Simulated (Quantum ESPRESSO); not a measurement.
```xyz
4
Lattice="3.184 0.000 0.000 -1.592 2.757 0.000 0.000 0.000 5.147" Properties=species:S:1:pos:R:3 pbc="T T T" subject="ZnO (zincite): Raman and infrared activity" method="DFT LDA, scalar-relativistic, plane waves, PseudoDojo norm-conserving pseudopotentials" program="Quantum ESPRESSO 8.0 development, patched" settings_of_one_run="cutoff 84 Ry, 9×9×6 k-mesh, fixed occupations, response threshold 1.00e-18, field response on, Raman on, q point (0, 0, 0)" notes="The field response is not converged in its k mesh. ε∞, the Born charges and what follows from them are probably not converged in the k mesh. These are harmonic frequencies at zero temperature: anharmonic shifts and linewidths and thermal expansion are left out." space_group_after_relaxation="P6_3mc" volume_per_atom="11.3 Å³" gap_on_the_k_mesh="0.870 eV" highest_optical_zone_centre_mode_no_lo_to_term="556.9 cm⁻¹" lowest_optical_zone_centre_mode="90.7 cm⁻¹" highest_mode_moved_by_the_lo_to_term_probably_not_converged_in_the_k_mesh="554.2 cm⁻¹" mean_high_frequency_dielectric_constant_probably_not_converged_in_the_k_mesh="5.41" largest_born_charge_in_size_third_of_the_trace_probably_not_converged_in_the_k_mesh="2.12 e" mean_static_dielectric_constant_probably_not_converged_in_the_k_mesh="10.0" imaginary_optical_modes_at_the_zone_centre_no_q_mesh_in_this_session="none"
Zn    0.000    1.838    2.575
Zn    1.592    0.919    0.001
O     1.592    0.919    1.949
O     0.000    1.838    4.522
```

Wall times in the study that this comes from, which may hold more runs than are used here (LDA, ZnO, 4 atoms), on shared hosts:

| program | run | k-mesh | cutoff | hardware | runs | wall time |
| --- | --- | --- | --- | --- | --- | --- |
| Quantum ESPRESSO's pw.x | SCF | 6×6×4 | 84 Ry | 4 MPI ranks of Arm Neoverse V2 | 1 | 9 s |
| Quantum ESPRESSO's pw.x | cell relaxation | 9×9×6 | 101 Ry | 4 MPI ranks of Arm Neoverse V2 | 1 | 3.5 min |
| Quantum ESPRESSO's pw.x | SCF | 9×9×6 | 84 Ry | 4 MPI ranks of Arm Neoverse V2 | 1 | 25 s |
| Quantum ESPRESSO's ph.x | phonons by linear response | 9×9×6 | 84 Ry | 4 MPI ranks of Arm Neoverse V2 | 1 | 46 min |
| Quantum ESPRESSO's dynmat.x | zone-centre modes, IR and Raman | 9×9×6 | 84 Ry | 1 thread of Arm Neoverse V2 | 5 | 0.46 to 0.47 s each |
| Quantum ESPRESSO's dynmat.x | zone-centre modes, IR and Raman (altered settings) | 9×9×6 | 84 Ry | 1 thread of Arm Neoverse V2 | 1 | 0.47 s |

Each time is that of one step. Some steps read the files of earlier runs, which need not all be listed here.

[Host names and launcher messages were left out of these logs when they were recorded.]

[Logs are printed without paths, hosts, clocks, repeated set-up lines and the standing remarks that a program may print on its own settings, such as how far it seeks lower states.]

[Hosts, paths, dates, database ids (printed as entryN), source tags and the programs' standing remarks are cut or masked in the printed files.]
